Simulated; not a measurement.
## How Te2Mo absorbs and reflects light: ground state and bands

DFT, PBE, plane-wave PAW, default files, scalar-relativistic, ground state.

The self-consistent density comes first; it also tells whether there is a gap, which decides the occupations and the need for a Drude term.

input.yaml reads:

```yaml
crystal:
  lattice:
    - [3.5182, 0.0, 0.0]
    - [-1.7591, 3.0468505756, 0.0]
    - [0.0, 0.0, 13.9736]
  atoms:
    - { symbol: Te, position: [0.6666666667, 0.3333333333, 0.379] }
    - { symbol: Te, position: [0.3333333333, 0.6666666667, 0.879] }
    - { symbol: Te, position: [0.6666666667, 0.3333333333, 0.121] }
    - { symbol: Te, position: [0.3333333333, 0.6666666667, 0.621] }
    - { symbol: Mo, position: [0.6666666667, 0.3333333333, 0.75] }
    - { symbol: Mo, position: [0.3333333333, 0.6666666667, 0.25] }
kpoints:
  mp_grid: { grid: [7, 7, 2] }
  band_path:
    path:
      - [[0.0, 0.0, 0.0], [0.5, 0.0, 0.0], [0.33333333, 0.33333333, 0.0], [0.0, 0.0, 0.0], [0.0, 0.0, 0.5], [0.5, 0.0, 0.5], [0.33333333, 0.33333333, 0.5], [0.0, 0.0, 0.5]]
      - [[0.5, 0.0, 0.5], [0.5, 0.0, 0.0]]
      - [[0.33333333, 0.33333333, 0.0], [0.33333333, 0.33333333, 0.5]]
    npoints: 7
scf:
  occupations: { method: fermi_dirac, width: 0.05 }
  n_extra_bands: 10
hamiltonian:
  xc: pbe
  pseudopotentials: { kind: paw }
output:
  forces: true
  stress: true
  populations: true
  write_bands: true
  write_density: true
  write_potential: true
  elf: true
  volumetric_format: npy
```

Command:

```bash
$ dft run input.yaml --threads 4 --pin off --max-ram 8192MiB --backend cpu --events-out ev --progress --plain --runs-dir out
```

Q: Predict the electronic bands.

The 92 valence electrons fill 46 bands exactly, which allows a gap.

Valence density in the ac plane at fractional y = 0.333, with atoms of Te and Mo within 0.2 Å of it. It is the smooth field of the valence electrons, not physical close to the nuclei.

Electrostatic potential energy in the ac plane at fractional y = 0.333, with atoms of Te and Mo within 0.2 Å of it. With pseudopotentials it is smooth inside the atoms' cores, unlike the true potential.

Read-outs, printed or worked out from the files:

```
volume                       : 149.8 Å³
gap on the path              : 0.7124 eV
least direct gap on the path : 1.041 eV
```

Electronic bands along the path, in eV, zero at the Fermi level; v1 is the highest filled band, c1 the lowest empty one:

```tsv
point	v4	v3	v2	v1	c1	c2	c3	c4
Γ	-1.39	-1.39	-0.69	-0.37	2.53	2.53	2.66	2.66
0.57 of the way	-1.45	-1.43	-1.39	-1.35	0.73	1.31	1.36	1.60
M	-1.38	-1.33	-0.97	-0.69	0.89	0.95	1.08	1.42
0.57 of the way	-2.31	-2.01	-0.86	-0.61	0.78	0.90	1.25	1.50
K	-2.21	-2.21	-0.68	-0.44	0.60	0.60	0.79	1.80
0.57 of the way	-1.43	-1.29	-1.09	-0.94	0.69	1.27	1.38	1.40
Γ	-1.39	-1.39	-0.69	-0.37	2.53	2.53	2.66	2.66
0.43 of the way	-1.39	-1.39	-0.60	-0.38	2.54	2.54	2.63	2.63
A	-1.40	-1.40	-0.45	-0.45	2.57	2.57	2.57	2.57
0.43 of the way	-1.67	-1.67	-1.06	-1.06	1.25	1.25	1.84	1.84
L	-1.34	-1.34	-0.83	-0.83	0.92	0.92	1.27	1.27
0.57 of the way	-2.27	-2.27	-0.74	-0.74	0.85	0.85	1.47	1.47
H	-2.37	-2.37	-0.58	-0.58	0.61	0.61	1.25	1.25
0.57 of the way	-1.39	-1.39	-1.07	-1.07	0.95	0.95	1.51	1.51
A	-1.40	-1.40	-0.45	-0.45	2.57	2.57	2.57	2.57
jump to L	-1.34	-1.34	-0.83	-0.83	0.92	0.92	1.27	1.27
0.43 of the way	-1.36	-1.33	-0.92	-0.74	0.90	0.94	1.16	1.36
M	-1.38	-1.33	-0.97	-0.69	0.89	0.95	1.08	1.42
jump to K	-2.21	-2.21	-0.68	-0.44	0.60	0.60	0.79	1.80
0.57 of the way	-2.29	-2.29	-0.65	-0.50	0.60	0.60	0.96	1.57
H	-2.37	-2.37	-0.58	-0.58	0.61	0.61	1.25	1.25
```

Ten steps, logarithmic in the rise over the least value, from '_' (0 e/Å³) to '@' (14 e/Å³), each cell a mean:
```
____________________________
..::::::....______________..
::::----::::......____....::
::::::::::::::::::::::::::::
::::::::::::--==++**++++--::
::........--==##%%%%%%##**--
::........::==**########++--
::::::::::::::--======--::::
::::----::::::............::
::::::::::::....________....
............________________
____________________________
____________....::::::....__
..______..::--==++****++--::
::......::--==##@@@@@@%%**--
::......::::--**%%%%%%##==--
::::....::::::----------::::
::::::::::::................
::::::::::::::::::::::::::::
::......::::----==++++==--::
::......::--==##%%@@@@%%++--
::..__....::==**%%@@@@##++--
..________..::--======--::..
______________..........____
```
Atoms in or near the plane, at fractional coordinates: Te at (0.67, 0.38), Te at (0.67, 0.12), Mo at (0.67, 0.75).

Ten even steps from '_' (-34 eV) to '@' (33 eV), each cell a mean:
```
############################
************################
**++==++++****############**
**++++++********************
************++--::::::--==**
**######**++::__________..==
**######**++--__________::==
**************++======++++**
**++++++++****##########****
**++++++++****############**
##******####################
############################
##############**********####
**########**++==++**++====++
****####**++==##@@@@@@%%++==
****####**++==++##%%%%**====
**************++++++++++****
**++++++******##########****
****++++********************
************++====++++==++**
****####**++==**@@@@@@%%====
**######**++==**%%@@@@##====
##########****++======++++**
############################
```
Atoms in or near the plane, at fractional coordinates: Te at (0.67, 0.38), Te at (0.67, 0.12), Mo at (0.67, 0.75).

Measured cost of this study's runs, whether or not they are used above (PBE, Te2Mo, 6 atoms, k-mesh 7×7×2, cutoff 420 eV), all on 4 threads of Arm Neoverse V1, shared host:

| run | dense mesh | wall time |
| --- | --- | --- |
| SCF and bands | – | 6.8 s |
| SCF and optical response | 9×9×2 | 3.3 min |

[Logs are printed without paths, hosts, clocks, repeated set-up lines and the standing remarks that a program may print on its own settings, such as how far it seeks lower states.]

[Hosts, paths, dates, database ids (printed as entryN), source tags and the programs' standing remarks are cut or masked in the printed files.]
